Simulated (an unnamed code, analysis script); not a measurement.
# RbCrBr3: magnetic anisotropy by several levels

Aim: the energy of RbCrBr3 against the direction of its moments, and how it hangs on mesh and method.

Program: the unnamed code. Level of theory: LDA with U = 3.5 eV on Cr d (ortho-atomic projectors), PAW set soft_1 (files made for PBE). Results are calculated unless marked as measured.

**1. Set-up**

It takes space group P4/mmm (No. 123, tetragonal). The conventional cell has a = 4.565 Å, b = 4.565 Å, c = 5.130 Å, α = 90.00°, β = 90.00°, γ = 90.00°. Nearest to Rb lie 12 Br at 3.23 to 3.43 Å. Nearest to Cr lie 6 Br at 2.28 to 2.57 Å. Nearest to Br lie 2 Cr at 2.57 Å and 4 Rb at 3.23 Å. Nearest to Br lie 2 Cr at 2.28 Å and 4 Rb at 3.43 Å. Invented: KCrF3 (P4/mmm) with Br for F, Rb for K. Farther neighbours and most contacts between anions are not listed.

The cell was made by swapping elements in a known structure type, so the compound is hypothetical in this form.

**2. Two spin channels first**

The work starts on two spin channels, which tell the size of the moments.

The input, input.yaml:

```yaml
crystal:
  lattice:
    - [4.565044, 0.0, 0.0]
    - [0.0, 4.565044, 0.0]
    - [0.0, 0.0, 5.130462]
  atoms:
    - { symbol: Rb, position: [0.5, 0.5, 0.5] }
    - { symbol: Cr, position: [0.0, 0.0, 0.0], spin: 3.0 }
    - { symbol: Br, position: [0.0, 0.0, 0.5] }
    - { symbol: Br, position: [0.0, 0.5, 0.0] }
    - { symbol: Br, position: [0.5, 0.0, 0.0] }
magnetization:
  spin_polarized: true
kpoints:
  mp_grid: { grid: [4, 4, 4] }
hamiltonian:
  xc: lda
  hubbard:
    projectors: ortho-atomic
    sites: [{ species: Cr, l: d, u_eff: 3.5 }]
  pseudopotentials: { kind: paw, paw: { folder: soft_1 }, xc_functional: pbe }
scf:
  occupations: { method: fermi_dirac, width: 0.05 }
  max_iter: 120
  convergence: { dr2_threshold: 1.0e-08 }
output:
  write_density: true
  write_potential: true
  elf: true
  volumetric_format: npy
```

On the command line:

```
$ dft run input.yaml --threads 4 --pin off --max-ram 8192MiB --backend cpu --events-out ev --progress --plain --runs-dir out
```

Numbers of over 12 decimals in the logs are rounded to 6 here.

The program printed:

```text
Engine: dft, aarch64-unknown-linux-gnu
Pseudopotentials: kind: paw
Pseudopotential: Rb, paw, valence charge 9, recommended cutoff 420 eV (normal), soft_1/Rb.paw
Pseudopotential: Cr, paw, valence charge 14, recommended cutoff 420 eV (normal), soft_1/Cr.paw
Pseudopotential: Br, paw, valence charge 7, recommended cutoff 420 eV (normal), soft_1/Br.paw
Functional definition: SPW92
  exchange = slater_x
  correlation = pw_c
Crystal: 5 atoms, lattice volume = 106.917 Å³
Basis set: ecut = 420 eV, 2105 PW (Γ)
Bands: 29, of which v1, the nominal top of the filled ones, is band 22 counted from 1 (21 counted from 0)
Symmetry: 16 space group operations
Space group: P4/mmm (ITA 123), of the structure as read, at distance tolerance 4.7e-5 Å
Magnetic group: BNS 123.339 (UNI 999), of the structure as read, at distance tolerance 4.7e-5 Å
k-points: 18 of 64
Non-local potential: Rb, projectors of the file, l = 0: 3, l = 1: 2, l = 2: 2
Non-local potential: Cr, projectors of the file, l = 0: 3, l = 1: 2, l = 2: 3, l = 3: 1
Non-local potential: Br, projectors of the file, l = 0: 2, l = 1: 2, l = 2: 2
PAW form: soft (Blöchl's): semilocal exchange-correlation on the pseudo side does not see the compensation charge
PAW frozen core: Rb, regenerated for the run's functional, and the local potential with it (the file was generated under x = pbe(κ = 0.804, μ = 0.219515), c = pbe(β = 0.066725))
PAW frozen core: Cr, regenerated for the run's functional, and the local potential with it (the file was generated under x = pbe(κ = 0.804, μ = 0.219515), c = pbe(β = 0.066725))
PAW frozen core: Br, regenerated for the run's functional, and the local potential with it (the file was generated under x = pbe(κ = 0.804, μ = 0.219515), c = pbe(β = 0.066725))
PAW one-centre angular grid: Rb, 110 points (default); XC on 64 Gauss nodes
PAW one-centre angular grid: Cr, 590 points (default); XC on 64 Gauss nodes
PAW one-centre angular grid: Br, 110 points (default); XC on 64 Gauss nodes
Initial density: superposition of atomic densities (chi_scale 0.1, normalization cell, long waves kept (reshape's long-wave potential 0.00 eV rms))
Starting moments: Σ|m| = 3 μB on 1 of 5 sites
Initial wavefunctions: pseudopotential atomic-orbital guess
Functional: x = slater, c = lda
SCF iter   1: F=—  HF=-14577.784054 eV  |F-HF|=—  |Δ(HF+E_count)|=         —  Δρ=4.10e-2 (↑4.10e-2 ↓2.00e-2)  dr2=3.20e0  dr2_m=4.98e-1  M=4.000 μB ∫|m|=4.142 μB  β_m=1.00  ethr=3.10e-3  ⟨swp⟩=7.3  Hψ=4838  notcnv=0
preconditioner: auto → Resta (q_TF=auto, 2.353 Å⁻¹)  ε∞=4.5  [insulator: Δε(μ)=0.247 eV  Ē_g=11.179 eV  σ=0.050 eV  W_gap=0.81  n_scr=26 (ndim 8)  ℏωp=20.9 eV  f_vac=0.001  D(μ)=0.46/eV (n_scr^D=0)  ε∞_Penn≈4.5]
spin=Collinear: Resta preconditioning applied to the charge; magnetization (m = ρ↑ − ρ↓) channel mixes plain (no charge-response kernel on spin).
SCF iter   2: F=—  HF=-14577.343665 eV  |F-HF|=—  |Δ(HF+E_count)|=   4.40e-1  Δρ=1.08e-2 (↑1.08e-2 ↓9.83e-3)  dr2=8.44e-1  dr2_m=8.82e-3  M=4.000 μB ∫|m|=4.174 μB  β_m=1.00  ethr=3.10e-3  ⟨swp⟩=2.9  Hψ=2221  notcnv=0  defer=71
SCF iter   3: F=—  HF=-14577.301310 eV  |F-HF|=—  |Δ(HF+E_count)|=   4.24e-2  Δρ=6.23e-3 (↑6.23e-3 ↓5.44e-3)  dr2=3.17e-1  dr2_m=1.05e-3  M=4.000 μB ∫|m|=4.174 μB  β_m=0.30  ethr=1.92e-3  ⟨swp⟩=2.6  Hψ=1677  notcnv=0  defer=71
SCF iter   4: F=—  HF=-14577.249021 eV  |F-HF|=—  |Δ(HF+E_count)|=   5.23e-2  Δρ=2.83e-3 (↑2.68e-3 ↓2.83e-3)  dr2=3.27e-2  dr2_m=2.90e-4  M=4.000 μB ∫|m|=4.173 μB  β_m=1.00  ethr=7.20e-4  ⟨swp⟩=3.0  Hψ=1964  notcnv=0  defer=71
SCF iter   5: F=—  HF=-14577.280987 eV  |F-HF|=—  |Δ(HF+E_count)|=   3.20e-2  Δρ=9.82e-4 (↑9.82e-4 ↓9.33e-4)  dr2=3.69e-3  dr2_m=4.70e-5  M=4.000 μB ∫|m|=4.174 μB  β_m=1.00  ethr=7.43e-5  ⟨swp⟩=2.5  Hψ=1698  notcnv=0  defer=70
SCF iter   6: F=—  HF=-14577.301842 eV  |F-HF|=—  |Δ(HF+E_count)|=   2.09e-2  Δρ=4.75e-4 (↑4.75e-4 ↓3.69e-4)  dr2=3.64e-4  dr2_m=2.60e-5  M=4.000 μB ∫|m|=4.172 μB  β_m=0.30  ethr=8.38e-6  ⟨swp⟩=2.0  Hψ=1772  notcnv=0  defer=70
Mixer restart at iter 6: flushing history
spin-set hold released at iteration 6 (site moments contracting): the magnetisation degrees of freedom join the quasi-Newton model from the next iteration; the mixer history was flushed
SCF iter   7: F=—  HF=-14577.313567 eV  |F-HF|=—  |Δ(HF+E_count)|=   1.17e-2  Δρ=5.03e-4 (↑5.03e-4 ↓2.70e-4)  dr2=2.23e-4  dr2_m=5.83e-5  M=4.000 μB ∫|m|=4.171 μB  β_m=0.65  ethr=8.28e-7  ⟨swp⟩=2.0  Hψ=1316  notcnv=0  defer=70
SCF iter   8: F=—  HF=-14577.326883 eV  |F-HF|=—  |Δ(HF+E_count)|=   1.33e-2  Δρ=5.26e-4 (↑5.26e-4 ↓8.58e-5)  dr2=1.25e-4  dr2_m=8.27e-5  M=4.000 μB ∫|m|=4.164 μB  β_m=0.82  ethr=5.07e-7  ⟨swp⟩=2.2  Hψ=1819  notcnv=0  defer=70
SCF iter   9: F=—  HF=-14577.327121 eV  |F-HF|=—  |Δ(HF+E_count)|=   2.38e-4  Δρ=3.22e-4 (↑3.22e-4 ↓5.51e-5)  dr2=1.24e-4  dr2_m=2.02e-5  M=4.000 μB ∫|m|=4.161 μB  β_m=0.73  ethr=2.84e-7  ⟨swp⟩=2.0  Hψ=1851  notcnv=0  defer=70
SCF iter  10: F=—  HF=-14577.327097 eV  |F-HF|=—  |Δ(HF+E_count)|=   2.43e-5  Δρ=6.59e-5 (↑6.59e-5 ↓5.21e-5)  dr2=1.36e-5  dr2_m=2.41e-7  M=4.000 μB ∫|m|=4.162 μB  β_m=0.68  ethr=2.83e-7  ⟨swp⟩=2.0  Hψ=1705  notcnv=0  defer=70
SCF iter  11: F=—  HF=-14577.327094 eV  |F-HF|=—  |Δ(HF+E_count)|=   3.06e-6  Δρ=1.51e-5 (↑8.67e-6 ↓1.51e-5)  dr2=6.11e-7  dr2_m=7.13e-8  M=4.000 μB ∫|m|=4.161 μB  β_m=0.84  ethr=3.10e-8  ⟨swp⟩=2.0  Hψ=1583  notcnv=0  defer=70
SCF iter  12: F=—  HF=-14577.327094 eV  |F-HF|=—  |Δ(HF+E_count)|=   9.17e-8  Δρ=2.31e-6 (↑2.18e-6 ↓2.31e-6)  dr2=3.43e-8  dr2_m=1.49e-9  M=4.000 μB ∫|m|=4.161 μB  β_m=0.92  ethr=1.39e-9  ⟨swp⟩=2.4  Hψ=1608  notcnv=0  defer=70
SCF iter  13: F=-14577.327094 eV  HF=-14577.327094 eV  |F-HF|=1.08e-9  |Δ(HF+E_count)|=   1.11e-8  Δρ=4.44e-7 (↑4.44e-7 ↓3.49e-7)  dr2=1.91e-9  dr2_m=1.65e-11  M=4.000 μB ∫|m|=4.161 μB  ethr=2.27e-11  ⟨swp⟩=8.0  Hψ=3423  notcnv=0
SCF 1 converged in 13 iterations: F = -14577.327094 eV  dr2 = 1.91e-9
  greatest PAW one-centre occupation: 1.000 electrons in one spin orbital (limit 2), on the Cr atom at site 1 (counted from 0), in its partial waves of l = 0
SCF converged after 13 iterations
Magnetization: 4.0000 μB (24.0000 up, 20.0000 down)
Absolute magnetization: 4.1575 μB (∫|ρ↑−ρ↓|, with the PAW one-centre terms)
Spin contamination: 0.0624 ħ² per cell (⟨S²⟩ above its minimum at these occupations)
Per-site moments (μB) at R_I (Å): [(0.00588577, 1.331539), (3.282338, 0.941540), (0.00533257, 1.058158), (0.0030388, 0.941540), (0.0030388, 0.941540)]
Free energy (F): -14577.327094 eV
Harris-Foulkes:  -14577.327094 eV  (|F-HF|=1.08e-9)
Internal energy: -14577.324527 eV  (E = F + TS)
E sigma→0 (E₀):  -14577.325811 eV
Entropy (-TS):   -0.002567 eV (-0.513 meV/atom)
Fermi energy:    9.230508 eV
--- Per-component energies (eV) ---
  E_band       = -296.126347
  E_kinetic    = 900.556126
  E_local      = -3119.712118  (includes V_loc(G=0)·N_el)
  E_nonlocal   = 410.896813
  E_hartree    = 1238.062030
  E_xc         = -830.405637
  E_vxc        = -615.177583  (∫ρ·V_xc dr)
  E_hubbard    = 1.628819  (on-site DFT+U / exact-exchange correction)
  E_vhub       = -5.521084  (the Hubbard potential's part of the band-sum identity)
  E_paw        = -10379.631638  (= ΣΔE_a)
  E_vpaw       = -343.293051  (= ΣTr[D̂ρ^β])
  E_aug_tail   = 0.000769  (compensation charges beyond the density's cutoff)
  E_ewald      = -2799.975609
  E_core_change = 1.255918  (= ΣΔE_core)
  E_smearing   = -0.002567  (= −TS)
  E_closure    = 0.000000  (closes the sum)
  Σ components = -14577.327094   (vs F -14577.327094, Δ=0.00e0)
--- Band table (eV; the first three rows and the last of 36) ---
  k-point 0 ↑: bands = [... 18 lower, 6.0259, 6.0259, 6.8892, 6.8892, 6.8947, 7.1150, 7.9583, 11.6877, ... 3 higher]
  k-point 1 ↑: bands = [... 18 lower, 5.6281, 6.4820, 6.4820, 6.9836, 6.9836, 7.9668, 8.3546, 12.4629, ... 3 higher]
  k-point 2 ↑: bands = [... 18 lower, 5.4466, 6.5599, 6.5599, 7.2026, 7.2026, 7.9726, 8.7862, 13.8461, ... 3 higher]
  k-point 17 ↓: bands = [... 18 lower, 7.1805, 7.7861, 12.7241, 12.7646, 13.0260, 13.0260, 13.4706, 13.5047, ... 3 higher]
Occupation matrices written to <dir>
```

Elapsed: 3 s, on 4 threads of Arm Neoverse V1, shared host; peak memory 0.45 GiB; 10 s of CPU time.

Spin moment in the atom's sphere by atom:

```tsv
atom	spin moment in the atom's sphere (μB)
Rb1	0.01
Cr2	3.28
Br3	0.01
Br4	0.00
Br5	0.00
```

Tables count atoms from 1; parts of the log count from 0.

The run ends ferromagnetic, with a net moment of 4 μB a cell. With one Cr atom carrying the moment, parallel order of its images is forced by the cell, not found.

Spin density in the ac plane at fractional y = 0.000, with atoms of Cr and Br within 0.2 Å of it.

Ten even steps from '_' (0.0 e/Å³) to '@' (4.7 e/Å³), each cell a mean:
```
##--____________________..++
::..______________________..
____________________________
____________________________
____________________________
____________________________
____________________________
____________________________
____________________________
____________________________
____________________________
____________________________
..________________________..
==::____________________..--
@@==..__________________::##
```
Columns run along a (4.6 Å), rows up along c (5.1 Å). Atoms in or near the plane, at fractional coordinates: Cr at (0.00, 0.00), Br at (0.00, 0.50), Br at (0.50, 0.00).

Valence density in the ac plane at fractional y = 0.000, with atoms of Cr and Br within 0.2 Å of it. It is the smooth field of the valence electrons, not physical close to the nuclei.

Ten steps, logarithmic in the rise over the least value, from '0' (0 e/Å³) to '9' (20 e/Å³), each cell a mean:
```
97433432443368
65323344432246
32212233322122
22111122111122
33211111111223
44321111111234
23421110112343
03431110112342
34321110112344
43321111111233
32211111111122
22111222221122
54222344332234
87423443433257
98533420343369
```
Columns run along a (4.6 Å), rows up along c (5.1 Å). Atoms in or near the plane, at fractional coordinates: Cr at (0.00, 0.00), Br at (0.00, 0.50), Br at (0.50, 0.00).

ELF in the ac plane at fractional y = 0.000, with atoms of Cr and Br within 0.2 Å of it. It is the smooth field of the valence electrons, not physical close to the nuclei.

Ten even steps from '_' (0.01) to '@' (0.90), each cell a mean:
```
%%##----%%%%--..++@@**::==%%
++==::::##@@%%%%@@%%++..--==
::....::==%%@@@@@@##--....::
====--....==####**--....--==
@@%%##==..__..::..__::++%%%%
##%%@@##==________..++%%@@%%
..++@@@@**::______--%%@@%%::
__--@@@@##::______==%%@@%%..
==##@@%%++..______::**@@@@**
@@@@%%++::____..__..--##%%@@
##**==::..::==++--....--++**
::......--**%%@@%%++::....::
----..::**@@@@@@@@%%++..::--
##**::--##@@++==##@@**..==**
@@##----%%##..__--%%**::++%%
```
Columns run along a (4.6 Å), rows up along c (5.1 Å). Atoms in or near the plane, at fractional coordinates: Cr at (0.00, 0.00), Br at (0.00, 0.50), Br at (0.50, 0.00).

**3. Denser mesh**

Levels at the Fermi energy are partly filled, so moments and energy differences can hang on the k-mesh, and the state is solved again on a denser one.

input.yaml, the sections that differ from step 2:

```yaml
crystal:
  lattice:
    - [4.565044, 0.0, 0.0]
    - [0.0, 4.565044, 0.0]
    - [0.0, 0.0, 5.130462]
  atoms:
    - { symbol: Rb, position: [0.5, 0.5, 0.5] }
    - { symbol: Cr, position: [0.0, 0.0, 0.0], spin: 3.28 }
    - { symbol: Br, position: [0.0, 0.0, 0.5] }
    - { symbol: Br, position: [0.0, 0.5, 0.0] }
    - { symbol: Br, position: [0.5, 0.0, 0.0] }
kpoints:
  mp_grid: { grid: [9, 9, 8] }
basis:
  ecutwfc: 420.0
checkpoint:
  read: start
  write: ck
  compress: false
  write_wavefunctions: false
  write_every: 100000
# magnetization, hamiltonian, scf: as in step 2
# output: removed
```

The program printed:

```text
[...]
Per-site moments (μB) at R_I (Å): [(0.00600393, 1.331539), (3.281869, 0.941540), (-0.00074527, 1.058158), (0.00648653, 0.941540), (0.00648653, 0.941540)]
Free energy (F): -14577.316707 eV
[...]
Internal energy: -14577.313105 eV  (E = F + TS)
E sigma→0 (E₀):  -14577.314906 eV
Entropy (-TS):   -0.003601 eV (-0.720 meV/atom)
Fermi energy:    9.222859 eV
[...]
Occupation matrices written to <dir>
[key lines of the parts left out:]
SCF converged after 8 iterations
Magnetization: 4.0000 μB (24.0000 up, 20.0000 down)
```

The job ended after 6.9 s (4 threads; peak memory 0.67 GiB).

Spin moment in the atom's sphere by atom:

```tsv
atom	spin moment in the atom's sphere (μB)
Rb1	0.01
Cr2	3.28
Br3	0.00
Br4	0.01
Br5	0.01
```

The run ends ferromagnetic, with a net moment of 4 μB a cell, against 4 μB on the first mesh.

The folder named start holds the saved collinear state.

**4. Moments along [001], mesh 6×6×5**

Spin–orbit coupling ties the moments to the lattice. One self-consistent run is made for each direction, alike in all else, and the energies are subtracted.

The input, input.yaml:

```yaml
crystal:
  lattice:
    - [4.565044, 0.0, 0.0]
    - [0.0, 4.565044, 0.0]
    - [0.0, 0.0, 5.130462]
  atoms:
    - { symbol: Rb, position: [0.5, 0.5, 0.5] }
    - { symbol: Cr, position: [0.0, 0.0, 0.0], spin: 3.28, spin_axis: [0.0, 0.0, 1.0] }
    - { symbol: Br, position: [0.0, 0.0, 0.5] }
    - { symbol: Br, position: [0.0, 0.5, 0.0] }
    - { symbol: Br, position: [0.5, 0.0, 0.0] }
kpoints:
  mp_grid: { grid: [6, 6, 5] }
hamiltonian:
  xc: lda
  hubbard:
    projectors: ortho-atomic
    sites: [{ species: Cr, l: d, u_eff: 3.5 }]
  pseudopotentials: { kind: paw_fr, paw: { folder: soft_1 }, xc_functional: pbe }
scf:
  occupations: { method: fermi_dirac, width: 0.05 }
  max_iter: 120
  convergence: { dr2_threshold: 1.0e-08 }
basis:
  ecutwfc: 420.0
magnetization:
  noncollinear: true
  spin_orbit: true
output:
  hubbard: { sites: [{ species: Cr, l: d }] }
  write_density: true
  write_potential: true
  elf: true
  volumetric_format: npy
```

On the command line:

```
$ dft run input.yaml --threads 1 --pin off --max-ram 2048MiB --backend cpu --events-out ev --progress --plain --runs-dir out
```

The program printed:

```text
[...]
Crystal: 5 atoms, lattice volume = 106.917 Å³
Basis set: ecut = 420 eV, 2105 PW (Γ)
Bands: 54, of which v1, the nominal top of the filled ones, is band 44 counted from 1 (43 counted from 0)
Symmetry: 8 space group operations + 8 with time reversal
[...]
k-points: 30 of 180 (time reversal used)
Projection manifold: j_resolved (fully-relativistic pseudo-atomic orbitals)
[...]
Starting moments: Σ|m| = 3.28 μB on 1 of 5 sites
[...]
SCF iter   1: F=—  HF=-14579.526791 eV  |F-HF|=—  |Δ(HF+E_count)|=         —  Δρ=4.63e-2  dr2=3.20e0  dr2_m=2.67e-1  ethr=3.10e-3  |M|=4.00e0 ∫|m|=4.17e0 μB  |m|>n=0.0e0 m-floor=0.0e0 τ_xc=0.0e0  β_m=1.00  ⟨swp⟩=9.3  Hψ=8178  notcnv=0  defer=12
[...]
spin=Noncollinear: Kerker preconditioning applied to the charge; magnetization (m_x, m_y, m_z) channels mix plain (no charge-response kernel on spin).
SCF iter   2: F=—  HF=-14579.194146 eV  |F-HF|=—  |Δ(HF+E_count)|=   3.33e-1  Δρ=2.24e-2  dr2=1.09e0  dr2_m=6.88e-3  ethr=3.10e-3  |M|=4.00e0 ∫|m|=4.19e0 μB  |m|>n=0.0e0 m-floor=0.0e0 τ_xc=9.1e-20  β_m=1.00  ⟨swp⟩=3.0  Hψ=3488  notcnv=0  defer=131
[...]
SCF iter  16: F=-14578.943604 eV  HF=-14578.943604 eV  |F-HF|=1.87e-10  |Δ(HF+E_count)|=   5.19e-9  Δρ=7.93e-7  dr2=1.29e-9  dr2_m=2.92e-11  ethr=2.27e-11  |M|=4.00e0 ∫|m|=4.16e0 μB  |m|>n=0.0e0 m-floor=0.0e0 τ_xc=5.4e-19  ⟨swp⟩=12.5  Hψ=5896  notcnv=0
SCF 1 converged in 16 iterations: F = -14578.943604 eV  dr2 = 1.29e-9
[...]
SCF converged after 16 iterations
Magnetization: |M| = 3.9990 μB,  M = (+0.0000, -0.0000, +3.9990) μB
Absolute magnetization: 4.1580 μB (∫|m|, with the PAW one-centre terms)
  site 0: m = (+0.0000, -0.0000, +0.0061) μB, |m| = 0.0061 μB  (R = 1.33 Å)
  site 1: m = (+0.0000, -0.0000, +3.2803) μB, |m| = 3.2803 μB  (R = 0.94 Å)
  site 2: m = (-0.0000, -0.0000, -0.0035) μB, |m| = 0.0035 μB  (R = 1.06 Å)
  site 3: m = (+0.0000, +0.0000, +0.0075) μB, |m| = 0.0075 μB  (R = 0.94 Å)
  site 4: m = (-0.0000, -0.0000, +0.0075) μB, |m| = 0.0075 μB  (R = 0.94 Å)
Free energy (F): -14578.943604 eV
[...]
Internal energy: -14578.935701 eV  (E = F + TS)
E sigma→0 (E₀):  -14578.939652 eV
Entropy (-TS):   -0.007903 eV (-1.581 meV/atom)
Fermi energy:    9.252418 eV
[...]
--- Hubbard shell moments (per corrected site; Tr N, ν in electrons; μ in μ_B) ---
  shell 0: Tr N=5.0186  μ_S=(+0.0000, -0.0000, +3.7914)  μ_L=(+0.0000, +0.0000, +0.0163)  μ=(+0.0000, +0.0000, +3.8077)  ν=0.0308 along (-0.000, -0.000, +1.000)
--- Band table (eV; the first three rows and the last of 30) ---
  k-point 0: bands = [... 40 lower, 7.1187, 7.1380, 7.1963, 7.2128, 7.8923, 10.5834, 10.8592, 10.8738, ... 6 higher]
  k-point 1: bands = [... 40 lower, 6.8420, 7.0878, 7.1215, 7.8978, 8.2168, 10.6128, 11.2759, 11.3061, ... 6 higher]
  k-point 2: bands = [... 40 lower, 6.9186, 7.0295, 7.2566, 7.9039, 8.7774, 10.6623, 11.6090, 11.9417, ... 6 higher]
  k-point 29: bands = [... 40 lower, 7.7676, 7.8735, 7.9650, 10.3738, 12.7077, 12.7688, 12.8108, 12.9666, ... 6 higher]
Occupation matrices written to <dir>
--- Occupation matrices: 1 shell (run DFT+U table (ortho-atomic); ε = 1.20e-3) ---
  Cr1 d_3D: site group D4h (4/mmm)
  Cr1 d_3D spinor Tr n = 5.0186  λ = 0.069 0.069 0.093 0.153 0.229 0.641 0.800 0.986 0.989 0.989  [2× xz 0.50 (T2g 1.00) E1/2g(0.50) | xy 1.00 (T2g 1.00) E3/2g(1.00) | z2 1.00 (Eg 1.00) E1/2g(1.00) | x2-y2 1.00 (Eg 1.00) E3/2g(1.00) | x2-y2 1.00 (Eg 1.00) E3/2g(1.00) | z2 1.00 (Eg 1.00) E1/2g(1.00) | xy 1.00 (T2g 1.00) E3/2g(1.00) | 2× xz 0.50 (T2g 1.00) E1/2g(0.50)]
  Tr n, λ and their labels are of the run-group-symmetrised matrices; stabiliser: 16 of 32 elements of G0×{1,Θ} (closed), max defect 2.4e-15 at τ = 2.6e-4
```

The job ended after 96 s (1 thread; peak memory 0.8 GiB).

It ends ferromagnetic, with 3.28 μB on the largest site. The orbital moment of Cr no. 2 has a size of 0.016 μB.

Orbital moment of the d or f shell by atom:

```tsv
atom	x (μB)	y (μB)	z (μB)	size
Cr2	0.0000	0.0000	0.0163	0.0163
```

[end of part 1 of 2]

[Logs and program files are shortened in this print: banners, set-up blocks, solver, clock and traceback lines can be left out without a mark of their own.]

[Logs are printed without paths, hosts, clocks, repeated set-up lines and the standing remarks that a program may print on its own settings, such as how far it seeks lower states.]

[Hosts, paths, dates, database ids (printed as entryN), source tags and the programs' standing remarks are cut or masked in the printed files.]
